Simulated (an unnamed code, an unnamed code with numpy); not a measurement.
# Carriers in Bi2Te3 (Tellurobismuthite), part 2 of 2

Aim: where do the bands of Bi2Te3 (Tellurobismuthite) have their extrema, how heavy are electrons and holes, and what Seebeck coefficient follows?

unnamed code; DFT PBEsol, scalar-relativistic, plane waves, PAW.

So far, gap on the ground-state mesh (eV): step 2 (a first look on a coarse mesh) 0.239; step 3 (relaxing the structure) 0.215; step 4 (tight relaxation) 0.214; step 8 (curvature at the band edges) 0.214.

## (9) Transport from the interpolated bands

Boltzmann transport with one relaxation time: doping only moves the chemical potential, and τ drops out of the Seebeck and Hall coefficients.

This step: DFT PBEsol, scalar-relativistic, plane waves, PAW (unnamed code with numpy post-processing).

Numbers from this step:

* hole density-of-states mass at 300 K: 0.0858 m_e, all valleys
* electron density-of-states mass at 300 K: 0.0834 m_e, all valleys; rough where light
* gap used: 0.214 eV

Rigid bands, constant relaxation time; rows that the mesh does not resolve are left out; y agrees with x. Transport, by row, the first 40 of 42 rows:

| T (K) | doping (cm^-3, + holes) | mu - E_VBM (eV) | S x (uV/K) | S z (uV/K) | sigma/tau x (1/(Ω m s)) | sigma/tau z (1/(Ω m s)) | kappa_e/tau x (W/(m K s)) | kappa_e/tau z (W/(m K s)) | S² sigma/tau x (W/(m K² s)) | S² sigma/tau z (W/(m K² s)) | R_H, B along z (cm³/C) | Lorenz number (1e-8 V²/K²) | conductivity mass (m_e) | minority/majority carriers | mean S with tau ~ 1/DOS (uV/K) |
| --- | --- | --- | --- | --- | --- | --- | --- | --- | --- | --- | --- | --- | --- | --- | --- |
| 300 | -1.00e21 | 0.7345 | -51.9 | -55.2 | 1.33e20 | 7.10e19 | 9.34e14 | 5.10e14 | 3.59e11 | 2.16e11 | -0.00185 | 2.35 | 0.25 | 2.90e-16 | -13.9 |
| 300 | -3.00e20 | 0.6248 | -79.9 | -99.1 | 4.90e19 | 2.30e19 | 3.81e14 | 1.68e14 | 3.13e11 | 2.26e11 | -0.0112 | 2.56 | 0.209 | 6.70e-14 | 3.1 |
| 300 | -1.00e20 | 0.541 | -86.8 | -119.1 | 1.96e19 | 6.64e18 | 1.62e14 | 6.32e13 | 1.48e11 | 9.42e10 | -0.0464 | 2.81 | 0.184 | 5.10e-12 | 9.8 |
| 300 | -3.00e19 | 0.4586 | -91.9 | -98.4 | 7.19e18 | 2.15e18 | 6.72e13 | 2.34e13 | 6.07e10 | 2.08e10 | -0.189 | 3.18 | 0.153 | 4.10e-10 | 37.1 |
| 300 | -1.00e19 | 0.3735 | -75.1 | -65.3 | 3.01e18 | 9.98e17 | 2.55e13 | 8.45e12 | 1.70e10 | 4.26e9 | -0.621 | 2.82 | 0.12 | 3.30e-8 | -8.2 |
| 300 | 1.00e19 | -0.1074 | 160.2 | 177.8 | 3.14e18 | 1.03e18 | 2.68e13 | 9.26e12 | 8.06e10 | 3.26e10 | 0.675 | 2.87 | 0.116 | 2.40e-7 | -7.8 |
| 300 | 3.00e19 | -0.1562 | 123.6 | 137.9 | 7.93e18 | 2.78e18 | 5.70e13 | 2.20e13 | 1.21e11 | 5.29e10 | 0.216 | 2.43 | 0.136 | 1.20e-8 | -4.4 |
| 300 | 1.00e20 | -0.2233 | 88.1 | 102.8 | 2.00e19 | 7.87e18 | 1.45e14 | 6.17e13 | 1.55e11 | 8.32e10 | 0.0581 | 2.44 | 0.176 | 2.70e-10 | -5 |
| 300 | 3.00e20 | -0.2999 | 60.1 | 80.4 | 4.31e19 | 1.98e19 | 3.13e14 | 1.56e14 | 1.56e11 | 1.28e11 | 0.0132 | 2.46 | 0.239 | 4.70e-12 | -4.6 |
| 300 | 1.00e21 | -0.4087 | 51.6 | 72.5 | 9.33e19 | 5.78e19 | 7.29e14 | 4.69e14 | 2.49e11 | 3.04e11 | 9.36e-4 | 2.63 | 0.346 | 2.10e-14 | -5.6 |
| 600 | -1.00e21 | 0.7147 | -98.7 | -115.9 | 1.25e20 | 6.86e19 | 1.69e15 | 1.03e15 | 1.22e12 | 9.22e11 | -0.00201 | 2.31 | 0.265 | 5.80e-9 | -11.4 |
| 600 | -3.00e20 | 0.5919 | -143 | -171.9 | 4.57e19 | 2.17e19 | 7.03e14 | 3.40e14 | 9.34e11 | 6.42e11 | -0.011 | 2.57 | 0.224 | 2.10e-7 | 10.8 |
| 600 | -1.00e20 | 0.4988 | -173.9 | -216.7 | 1.79e19 | 7.11e18 | 3.32e14 | 1.46e14 | 5.40e11 | 3.34e11 | -0.045 | 3.15 | 0.197 | 3.80e-6 | 24.7 |
| 600 | -3.00e19 | 0.405 | -193.4 | -227.6 | 6.45e18 | 2.28e18 | 1.48e14 | 6.63e13 | 2.41e11 | 1.18e11 | -0.188 | 3.98 | 0.167 | 7.70e-5 | -5.8 |
| 600 | -1.00e19 | 0.3219 | -209.1 | -221.4 | 2.57e18 | 9.02e17 | 6.35e13 | 2.86e13 | 1.12e11 | 4.42e10 | -0.624 | 4.29 | 0.14 | 0.0012 | -58.8 |
| 600 | -3.00e18 | 0.2403 | -247.3 | -244.8 | 9.04e17 | 3.31e17 | 2.80e13 | 1.21e13 | 5.53e10 | 1.98e10 | -2.03 | 5.3 | 0.121 | 0.018 | -128.6 |
| 600 | -1.00e18 | 0.1827 | -228.5 | -220.6 | 4.00e17 | 1.49e17 | 2.86e13 | 1.17e13 | 2.09e10 | 7.26e9 | -3.99 | 12.1 | - | 0.15 | -170.6 |
| 600 | -1.00e17 | 0.1368 | -30.1 | -16.5 | 2.60e17 | 9.72e16 | 3.77e13 | 1.53e13 | 2.36e8 | 26400000 | -2.07 | 24.5 | - | 0.81 | -128.9 |
| 600 | 1.00e17 | 0.1253 | 50.4 | 66.9 | 2.55e17 | 9.50e16 | 3.85e13 | 1.56e13 | 6.47e8 | 4.25e8 | -0.542 | 25.5 | - | 0.81 | -95.8 |
| 600 | 1.00e18 | 0.0817 | 300.4 | 330.8 | 3.42e17 | 1.27e17 | 3.15e13 | 1.32e13 | 3.09e10 | 1.39e10 | 3.39 | 15.6 | - | 0.15 | 66.3 |
| 600 | 3.00e18 | 0.0309 | 354.7 | 393.1 | 7.43e17 | 2.76e17 | 2.48e13 | 1.11e13 | 9.35e10 | 4.27e10 | 2.21 | 5.73 | 0.147 | 0.023 | 148.4 |
| 600 | 1.00e19 | -0.0347 | 296.6 | 337.1 | 2.21e18 | 8.41e17 | 4.13e13 | 2.01e13 | 1.95e11 | 9.56e10 | 0.717 | 3.25 | 0.161 | 0.002 | 106.9 |
| 600 | 3.00e19 | -0.0999 | 233.2 | 273.6 | 5.92e18 | 2.36e18 | 9.56e13 | 4.93e13 | 3.22e11 | 1.77e11 | 0.228 | 2.82 | 0.179 | 1.90e-4 | 52.6 |
| 600 | 1.00e20 | -0.1804 | 172.4 | 213.4 | 1.63e19 | 7.16e18 | 2.51e14 | 1.40e14 | 4.86e11 | 3.26e11 | 0.0594 | 2.68 | 0.212 | 1.20e-5 | 15.5 |
| 600 | 3.00e20 | -0.2672 | 130.3 | 173 | 3.81e19 | 1.94e19 | 5.95e14 | 3.66e14 | 6.47e11 | 5.79e11 | 0.0142 | 2.71 | 0.265 | 7.30e-7 | -2.4 |
| 600 | 1.00e21 | -0.3844 | 104.6 | 141.8 | 9.15e19 | 6.01e19 | 1.45e15 | 1.02e15 | 1.00e12 | 1.21e12 | 0.00143 | 2.68 | 0.348 | 2.30e-8 | -2.8 |
| 900 | -1.00e21 | 0.6822 | -137.2 | -168.3 | 1.15e20 | 6.67e19 | 2.15e15 | 1.49e15 | 2.16e12 | 1.89e12 | -0.00206 | 2.17 | 0.285 | 4.30e-6 | -7.3 |
| 900 | -3.00e20 | 0.5425 | -196 | -235.3 | 4.10e19 | 2.08e19 | 9.04e14 | 5.17e14 | 1.58e12 | 1.15e12 | -0.0109 | 2.51 | 0.247 | 8.70e-5 | 8.8 |
| 900 | -1.00e20 | 0.4331 | -244.9 | -293.9 | 1.56e19 | 7.08e18 | 4.37e14 | 2.27e14 | 9.35e11 | 6.11e11 | -0.0436 | 3.19 | 0.221 | 0.0011 | -11 |
| 900 | -3.00e19 | 0.3236 | -285.4 | -333.2 | 5.46e18 | 2.30e18 | 2.38e14 | 1.26e14 | 4.44e11 | 2.55e11 | -0.172 | 5.06 | 0.195 | 0.014 | -65.7 |
| 900 | -1.00e19 | 0.2376 | -269.2 | -294.1 | 2.38e18 | 9.87e17 | 2.31e14 | 1.30e14 | 1.73e11 | 8.54e10 | -0.406 | 11.4 | - | 0.12 | -114.2 |
| 900 | -3.00e18 | 0.1808 | -147.5 | -131 | 1.56e18 | 6.63e17 | 2.86e14 | 1.61e14 | 3.40e10 | 1.14e10 | -0.401 | 21.5 | - | 0.48 | -121.9 |
| 900 | -1.00e18 | 0.1613 | -71.2 | -37.2 | 1.44e18 | 6.22e17 | 3.02e14 | 1.68e14 | 7.33e9 | 8.60e8 | -0.28 | 24.5 | - | 0.78 | -112.9 |
| 900 | -1.00e17 | 0.1523 | -31.8 | 9.8 | 1.42e18 | 6.15e17 | 3.06e14 | 1.69e14 | 1.43e9 | 58900000 | -0.203 | 25.2 | - | 0.98 | -106.5 |
| 900 | 1.00e17 | 0.1503 | -22.7 | 20.4 | 1.41e18 | 6.14e17 | 3.07e14 | 1.70e14 | 7.29e8 | 2.55e8 | -0.185 | 25.3 | - | 0.98 | -104.6 |
| 900 | 1.00e18 | 0.1414 | 18.3 | 67.9 | 1.40e18 | 6.16e17 | 3.08e14 | 1.69e14 | 4.68e8 | 2.84e9 | -0.0984 | 25.5 | - | 0.78 | -95.3 |
| 900 | 3.00e18 | 0.1222 | 105.4 | 165.7 | 1.44e18 | 6.44e17 | 3.02e14 | 1.63e14 | 1.60e10 | 1.77e10 | 0.0874 | 24.2 | - | 0.48 | -68 |
| 900 | 1.00e19 | 0.0685 | 276.8 | 345.7 | 1.98e18 | 9.29e17 | 2.41e14 | 1.29e14 | 1.52e11 | 1.11e11 | 0.343 | 13.9 | - | 0.12 | 28.4 |
| 900 | 3.00e19 | -0.0109 | 314.4 | 379.2 | 4.44e18 | 2.17e18 | 1.93e14 | 1.11e14 | 4.39e11 | 3.12e11 | 0.199 | 4.98 | 0.233 | 0.017 | 90 |
| 900 | 1.00e20 | -0.112 | 255.1 | 315.9 | 1.29e19 | 6.74e18 | 3.36e14 | 2.16e14 | 8.40e11 | 6.73e11 | 0.0566 | 3.03 | 0.26 | 0.0014 | 57.5 |

Mean of the diagonal. Table of Seebeck coefficient by p-type doping:

| p-type doping (cm^-3) | 300 K (μV/K) | 600 K (μV/K) | 900 K (μV/K) |
| --- | --- | --- | --- |
| 1.0e17 | - | 55.9 | -8.4 |
| 1.0e18 | - | 310 | 34.8 |
| 3.0e18 | - | 368 | 126 |
| 1.0e19 | 166 | 310 | 300 |
| 3.0e19 | 128 | 247 | 336 |
| 1.0e20 | 93 | 186 | 275 |
| 3.0e20 | 66.9 | 144 | 216 |
| 1.0e21 | 58.6 | 117 | 164 |

The density of states has structure finer than the step of the table below, so its rows give means over 0.1 eV, whole bins alone (the curve runs from -1.5 to 1.7 eV). Peaks (eV: height): -0.70: 5.81, 0.96: 4.85, 1.18: 5.24.

The density of states by energy, zero at the valence-band maximum; means over each step:

| energy (eV) | density of states (states/eV/cell) |
| --- | --- |
| -1.4 | 3.78 |
| -1.3 | 3.80 |
| -1.2 | 4.01 |
| -1.1 | 4.40 |
| -1.0 | 4.96 |
| -0.9 | 4.86 |
| -0.8 | 4.70 |
| -0.7 | 5.37 |
| -0.6 | 4.39 |
| -0.5 | 3.13 |
| -0.4 | 1.51 |
| -0.3 | 0.603 |
| -0.2 | 0.178 |
| -0.1 | 0.0272 |
| 0.0 | 0.00190 |
| 0.1 | 0 |
| 0.2 | 0.00115 |
| 0.3 | 0.00970 |
| 0.4 | 0.0232 |
| 0.5 | 0.127 |
| 0.6 | 0.438 |
| 0.7 | 1.24 |
| 0.8 | 2.11 |
| 0.9 | 3.75 |
| 1.0 | 4.47 |
| 1.1 | 4.35 |
| 1.2 | 4.97 |
| 1.3 | 4.69 |
| 1.4 | 4.59 |
| 1.5 | 4.11 |
| 1.6 | 3.59 |

The hot, lightly doped rows show conduction by both carriers. Its onset is set by the gap, which a semilocal level does not get right.

Settings: bands on 12×12×12 points, 1078 star functions (5 a point), sums on 90×90×90; no shift of the gap.

The thermal density-of-states mass of electrons, 0.083 mₑ, agrees with 0.081 mₑ from the curvature and the valley count.

## (10) What came out

| Item | Value |
| --- | --- |
| gap | 0.214 eV, direct |
| valence-band maximum | k = (0, 0, 0) |
| conduction-band minimum | k = (0, 0, 0) |
| electron masses (mₑ) | 0.0692, 0.0692, 0.113 |
| hole masses (mₑ) | 0.0544, 0.0544, 0.12 |
| Seebeck coefficient at 300 K, n-type 1e19 cm⁻³ (x, y, z) | -75, -75, -65 µV/K |
| Seebeck coefficient at 300 K, p-type 1e19 cm⁻³ (x, y, z) | 160, 160, 178 µV/K |

What this shows: Bi2Te3 (Tellurobismuthite) has a direct gap of 0.21 eV at this level, from k = (0, 0, 0) to k = (0, 0, 0), with conductivity masses of 0.079 mₑ (from the curvature) for electrons and 0.067 mₑ for holes. The conduction valley is anisotropic: its heaviest mass is 1.6 times its lightest. It turns non-parabolic quickly (3.9 per eV), so the mass rises with filling. At 1e20 cm⁻³ and 300 K the power factor over τ is about equal for electrons and holes. At low doping and high temperature, carriers excited across this gap cut the Seebeck coefficient and raise the Lorenz number. Semilocal functionals usually give gaps that are too small, and light masses that are too light along with them. Spin–orbit coupling is left out, which can shift and split bands of the heavier elements. If the crystal is layered, the relaxed spacing and all that follows from it lack the dispersion forces that bind the layers.

Computed beside measured:

| quantity | measured | PBEsol |
| --- | --- | --- |
| band gap (least gap) (eV) | 0.14 | 0.21 (+0.07 eV) |

Measured values from pmc:11014947 (2024).

Verdict: The band gap is off by +0.07 eV. An optical gap can lie under the band gap by the exciton's binding. Spin-orbit coupling, left out here, can change the gap with such heavy elements. Zero-point and thermal motion shift the measured gap.

Measured cost of this study's runs, whether or not they are used above (unnamed code, PBEsol, Bi2Te3, 5 atoms, cutoff 420 eV), all on 1 × NVIDIA GB200 with 16 threads of Arm Neoverse V2, shared host:

| run | k-mesh | dense mesh | runs | wall time |
| --- | --- | --- | --- | --- |
| SCF | 6×6×6 | – | 1 | 1.5 s |
| cell relaxation | 9×9×9 | – | 2 | 4.1 to 4.6 s each |
| SCF, dense-mesh levels and bands, from a saved state | 9×9×9 | 12×12×12 | 1 | 2.4 s |
| SCF and states at listed k-points, from a saved state | 9×9×9 | – | 3 | 2.3 to 2.5 s each |

[Hosts, paths, dates, database ids (printed as entryN), source tags and the programs' standing remarks are cut or masked in the printed files.]
